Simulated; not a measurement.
# Polarisability and absorbance of two-dimensional NiSe2 (model structure), part 2 of 2

Wanted: the polarisability per area and the absorbance of a NiSe2 (model structure) sheet. The structure is a model built here, which may or may not match a known phase.

DFT, PBE, plane-wave PAW, default files, scalar-relativistic, independent-particle optical response without local fields.

So far: The structure; Relaxation.

**3. Ground state and bands**

The self-consistent density comes first; it also tells whether there is a gap, which decides the occupations and the need for a Drude term.

This step: DFT, PBE, plane-wave PAW, default files, scalar-relativistic, ground state.

The cell differs from the one that the last finished run ended in (c 28.433 → 17.600 Å).

Input file input.yaml:

```yaml
crystal:
  lattice:
    - [3.5188097877, 5.3e-09, 0.0]
    - [5.278214677, 3.0473786753, 0.0]
    - [0.0, 0.0, 17.6]
  atoms:
    - { symbol: Se, position: [0.0, 0.3333333333, 0.5739444732] }
    - { symbol: Se, position: [0.0, 0.3333333333, 0.4260555268] }
    - { symbol: Ni, position: [0.0, 0.0, 0.5], spin: 1.0 }
magnetization:
  spin_polarized: true
kpoints:
  mp_grid: { grid: [15, 15, 1] }
  band_path:
    path:
      - [0.0, 0.0, 0.0]
      - [0.0, -0.5, 0.0]
      - [0.33333333, 0.0, 0.0]
      - [0.0, 0.0, 0.0]
    npoints: 20
scf:
  occupations: { method: fermi_dirac, width: 0.05 }
  n_extra_bands: 8
hamiltonian:
  xc: pbe
  pseudopotentials: { kind: paw }
output:
  forces: true
  stress: true
  populations: true
  write_bands: true
```

Run with:

```console
dft run input.yaml --threads 4 --pin off --max-ram 8192MiB --backend cpu --events-out ev --progress --plain --runs-dir out
```

Numbers of over 12 decimals in the logs are rounded to 6 here.

The log of the run:

```text
[...]
Crystal: 3 atoms, lattice volume = 188.727 Å³
Basis set: ecut = 420 eV, 3665 PW (Γ), exchange–correlation on 48×90×240 points (8 copies of the dense FFT grid, shifted against one another)
Bands: 33, of which v1, the nominal top of the filled ones, is band 25 counted from 1 (24 counted from 0)
Symmetry: 12 space group operations
[...]
k-points: 27 of 225 (time reversal used)
[...]
Starting moments: Σ|m| = 1 μB on 1 of 3 sites
[...]
SCF iter  13: F=-16778.128920 eV  HF=-16778.128920 eV  |F-HF|=1.09e-11  |Δ(HF+E_count)|=   3.39e-9  Δρ=1.93e-7 (↑1.93e-7 ↓1.20e-7)  dr2=1.53e-10  dr2_m=5.14e-12  M=-0.000 μB ∫|m|=0.000 μB  ethr=1.00e-12  ⟨swp⟩=9.2  Hψ=6683  notcnv=0
SCF 1 converged in 13 iterations: F = -16778.128920 eV  dr2 = 1.53e-10
[...]
NSCF: frozen V_eff on 61 k-points
SCF converged after 13 iterations
Magnetization: -0.0000 μB (25.0000 up, 25.0000 down)
Absolute magnetization: 0.0000 μB (∫|ρ↑−ρ↓|, with the PAW one-centre terms)
[...]
Per-site moments (μB) at R_I (Å): [(-7.030811204215076e-7, 0.995232), (-7.030811205996092e-7, 0.995232), (-3.573506966071885e-6, 0.995232)]
Free energy (F): -16778.128920 eV
[...]
Internal energy: -16778.107218 eV  (E = F + TS)
E sigma→0 (E₀):  -16778.118069 eV
Entropy (-TS):   -0.021702 eV (-7.234 meV/atom)
Fermi energy:    0.411026 eV
[...]
--- Forces (eV/Å), atoms counted from 1 ---
  atom   1  Se    -0.00000000     0.00000000    -0.02160569
  atom   2  Se     0.00000000     0.00000000     0.02160569
  atom   3  Ni    -0.00000000     0.00000000     0.00000000
  max |Σ_I F_I| component: 1.42e-16 eV/Å
--- Stress (GPa, compression-positive) ---
        0.042987       0.000000       0.000000
        0.000000       0.042987       0.000000
        0.000000       0.000000      -0.047674
  P = ⅓ Tr σ = 0.0128 GPa (0.128 kbar)
--- Band table (eV; the first three rows and the last of 54) ---
  k-point 0 ↑: bands = [... 21 lower, -1.3843, -0.4051, 0.9879, 0.9879, 1.2796, 1.2796, 3.7967, 4.3380, ... 4 higher]
  k-point 1 ↑: bands = [... 21 lower, -1.4072, -0.3507, 0.7134, 0.8838, 1.0379, 1.2839, 4.0101, 4.5457, ... 4 higher]
  k-point 2 ↑: bands = [... 21 lower, -1.4791, -0.2685, 0.1916, 0.5557, 0.6093, 1.2949, 4.3062, 4.8802, ... 4 higher]
  k-point 26 ↓: bands = [... 21 lower, -1.9480, -1.8158, -1.6634, -0.6074, 0.2785, 1.8274, 5.4922, 5.7773, ... 4 higher]
--- Löwdin populations: 3 sites ---
  site symbol       q [e]    m [muB]
     0     Se     16.1617    -0.0000
     1     Se     16.1617    -0.0000
     2     Ni     17.3980    -0.0000
  spilling = 0.005572 (of n_electrons = 50.000000)
```

Wall time 5.5 s (4 threads of AMD EPYC 9R45, shared host); peak memory 0.77 GiB; 20 s of CPU time.

Reading the cycles: dr2 is the Hartree energy of the density residual (eV), the measure of convergence; HF is the Harris–Foulkes estimate of the energy, which meets the free energy F at convergence.

Read-outs, printed or worked out from the files:

```
free energy         : -16778.1289 eV
Fermi energy        : 0.4110 eV
electrons           : 50
symmetry operations : 12
gap on the path     : 0 eV
```

There are states at the Fermi level within the smearing, so the occupations stay smeared and the carriers get a Drude term. The cell is left with forces up to 0.02 eV/Å after its relaxation.

Both spins together. The electronic bands at the labelled points (eV, zero at the Fermi level; # counts the bands kept):

| point | #13 | #14 | #15 | #16 | #17 | #18 | #19 | #20 |
| --- | --- | --- | --- | --- | --- | --- | --- | --- |
| Γ | -0.82 | -0.82 | 0.58 | 0.58 | 0.58 | 0.58 | 0.87 | 0.87 |
| halfway | -1.30 | -1.30 | -0.94 | -0.94 | -0.46 | -0.46 | 0.25 | 0.25 |
| M | -2.01 | -2.01 | -1.63 | -1.63 | -1.34 | -1.34 | 0.93 | 0.93 |
| halfway | -2.14 | -2.14 | -1.93 | -1.93 | -1.10 | -1.10 | 0.25 | 0.25 |
| K | -2.23 | -2.23 | -2.07 | -2.07 | -1.02 | -1.02 | -0.13 | -0.13 |
| halfway | -1.44 | -1.44 | -1.16 | -1.16 | -0.80 | -0.80 | 0.17 | 0.17 |
| Γ | -0.82 | -0.82 | 0.58 | 0.58 | 0.58 | 0.58 | 0.87 | 0.87 |

**4. Spectrum**

With the density converged, the vertical transitions are summed over the zone.

This step: DFT, PBE, plane-wave PAW, default files, scalar-relativistic, independent-particle optical response without local fields.

Input file input.yaml:

```yaml
crystal:
  lattice:
    - [3.5188097877, 5.3e-09, 0.0]
    - [5.278214677, 3.0473786753, 0.0]
    - [0.0, 0.0, 17.6]
  atoms:
    - { symbol: Se, position: [0.0, 0.3333333333, 0.5739444732] }
    - { symbol: Se, position: [0.0, 0.3333333333, 0.4260555268] }
    - { symbol: Ni, position: [0.0, 0.0, 0.5] }
kpoints:
  mp_grid: { grid: [20, 20, 1] }
scf:
  occupations: { method: fermi_dirac, width: 0.05 }
hamiltonian:
  xc: pbe
  pseudopotentials: { kind: paw }
output:
  optics:
    e_range: [0, 20]
    de: 0.05
    sigma: 0.1
    drude_damping: 0.03
    nscf_kmesh: { grid: [36, 36, 1] }
    bands: { spectra_wanted_up_to: 20 }
```

The log of the run:

```text
[...]
Crystal: 3 atoms, lattice volume = 188.727 Å³
Basis set: ecut = 420 eV, 3665 PW (Γ)
Bands: 30, of which v1, the nominal top of the filled ones, is band 25 counted from 1 (24 counted from 0)
Symmetry: 12 space group operations
[...]
k-points: 44 of 400 (time reversal used)
[...]
SCF iter   1: F=—  HF=-16778.128914 eV  |F-HF|=—  |Δ(HF+E_count)|=         —  Δρ=3.17e-3  dr2=1.47e-2  ethr=1.77e-3  ⟨swp⟩=8.2  Hψ=6039  notcnv=0
[...]
SCF iter  11: F=-16778.128564 eV  HF=-16778.128564 eV  |F-HF|=1.06e-10  |Δ(HF+E_count)|=  9.09e-11  Δρ=8.53e-8  dr2=8.35e-12  ethr=1.00e-12  ⟨swp⟩=3.9  Hψ=4761  notcnv=0
SCF 1 converged in 11 iterations: F = -16778.128564 eV  dr2 = 8.35e-12
[...]
WARN: output.optics: on 4 of the rows wanted, those up to 20.000 eV, the energy-loss function is not bounded in the bands left out, and is left empty along some axis. In full: what the bands over the 97 summed would add to eps1, eps2 and the energy-loss function is held between a lower and an upper bound (6 Lanczos steps). eps1, eps2 and their loss function (loss_summed_bands) are given on every row as the summed ban [...]
SCF converged after 11 iterations
Free energy (F): -16778.128564 eV
[...]
Internal energy: -16778.106111 eV  (E = F + TS)
E sigma→0 (E₀):  -16778.117338 eV
Entropy (-TS):   -0.022454 eV (-7.485 meV/atom)
Fermi energy:    0.412172 eV
[...]
--- Band table (eV; the first three rows and the last of 44) ---
  k-point 0: bands = [... 21 lower, -1.3889, -0.4089, 0.9768, 0.9768, 1.2736, 1.2736, 3.7936, 4.3358, ... 1 higher]
  k-point 1: bands = [... 21 lower, -1.4018, -0.3772, 0.8122, 0.9173, 1.1321, 1.2761, 3.9309, 4.4470, ... 1 higher]
  k-point 2: bands = [... 21 lower, -1.4417, -0.3023, 0.4452, 0.7518, 0.7887, 1.2828, 4.1617, 4.7589, ... 1 higher]
  k-point 43: bands = [... 21 lower, -1.9413, -1.8277, -1.6695, -0.6263, 0.2852, 1.8166, 5.3874, 5.9037, ... 1 higher]
```

Run time: 49 s. Hardware: 4 threads; peak memory 2.7 GiB.

Numbers from this step:

| Quantity | Value |
| --- | --- |
| strongest absorbance peak | 8.551 eV |
| peak absorbance | 15.51 % |
| bands summed | 97 |
| spectra valid up to | 28.35 eV |
| program's estimate of the k-sum error in Im epsilon | 0.12 % |
| electrons in the f-sum | 17.95 |

The absorbance of the free sheet, E ∥ x or y has structure finer than the step of the table below, so its rows give means over 1 eV, whole bins alone (the curve runs from 0.3 to 20 eV). Peaks (eV: height): 0.8: 10.0, 2.2: 12.0, 5.2: 11.9, 7.2: 11.5, 8.6: 15.5, 10.2: 10.4, 11.1: 11.4.

The absorbance of the free sheet, E ∥ x or y by photon energy; means over each step:

| photon energy (eV) | absorbance of the free sheet, E ∥ x or y (%) |
| --- | --- |
| 1 | 4.50 |
| 2 | 8.47 |
| 3 | 4.49 |
| 4 | 6.65 |
| 5 | 5.77 |
| 6 | 7.67 |
| 7 | 7.98 |
| 8 | 9.86 |
| 9 | 13.0 |
| 10 | 9.43 |
| 11 | 9.16 |
| 12 | 7.20 |
| 13 | 7.13 |
| 14 | 6.15 |
| 15 | 4.53 |
| 16 | 3.91 |
| 17 | 3.11 |
| 18 | 2.40 |
| 19 | 2.34 |

The Im polarisability per area, E ∥ x or y has structure finer than the step of the table below, so its rows give means over 1 eV, whole bins alone (the curve runs from 0.3 to 20 eV). Peaks (eV: height): 0.3: 19.4, 0.8: 22.0, 2.2: 9.81, 3.6: 4.65, 5.2: 4.07.

The Im polarisability per area, E ∥ x or y by photon energy; means over each step:

photon energy (eV), Im polarisability per area, E ∥ x or y (Å) and a bar:
```
        1        8.5 ##############################
        2        7.3 ##########################
        3        2.5 #########
        4        2.9 ##########
        5        1.9 ######
        6        2.2 #######
        7        1.9 ######
        8        2.2 #######
        9        2.6 #########
       10        1.6 #####
       11        1.4 #####
       12        1.0 ###
       13        0.9 ###
       14        0.7 ##
       15        0.5 #
       16        0.4 #
       17        0.3 
       18        0.2 
       19        0.2
```

The Re polarisability per area, E ∥ x or y by photon energy:

| photon energy (eV) | Re polarisability per area, E ∥ x or y (Å) |
| --- | --- |
| 1 | -10.8 |
| 2 | 2.47 |
| 3 | -1.27 |
| 4 | -1.19 |
| 5 | 1.37 |
| 6 | 0.196 |
| 7 | 1.32 |
| 8 | 0.681 |
| 9 | -0.816 |
| 10 | -0.909 |
| 11 | -0.469 |
| 12 | -1.01 |
| 13 | -0.739 |
| 14 | -0.945 |
| 15 | -0.814 |
| 16 | -0.802 |
| 17 | -0.689 |
| 18 | -0.586 |
| 19 | -0.524 |
| 20 | -0.454 |

**5. What came out**

| Property | Result |
| --- | --- |
| gap on the path | 0 eV |
| strongest absorbance peak | 8.55 eV |
| peak absorbance | 15.5 % |

In words: At this level (PBE, independent particles) the NiSe2 sheet is metallic or nearly so and absorbs 11.8 % of green light at normal incidence. In the base run the highest peak of the absorbance, the carriers’ rise at the lowest energies apart, is 15.5 % of normally incident light, at 8.55 eV (E ∥ x, up to 20 eV). The carriers' damping of 0.03 eV is typed, not computed; it shapes the response at the lowest energies. The run has no spin polarisation. A start with parallel moments lost them; other magnetic orders weren't tried. In the base run the cell is 17.6 Å high, and the in-plane polarisability is (ε − 1) times that height over 4π; a run in another cell uses its own height. The Fermi-Dirac width of 0.05 eV acts as an electron temperature of 580 K in the carriers' term.

[Logs are printed without paths, hosts, clocks, repeated set-up lines and the standing remarks that a program may print on its own settings, such as how far it seeks lower states.]

[Hosts, paths, dates, database ids (printed as entryN), source tags and the programs' standing remarks are cut or masked in the printed files.]
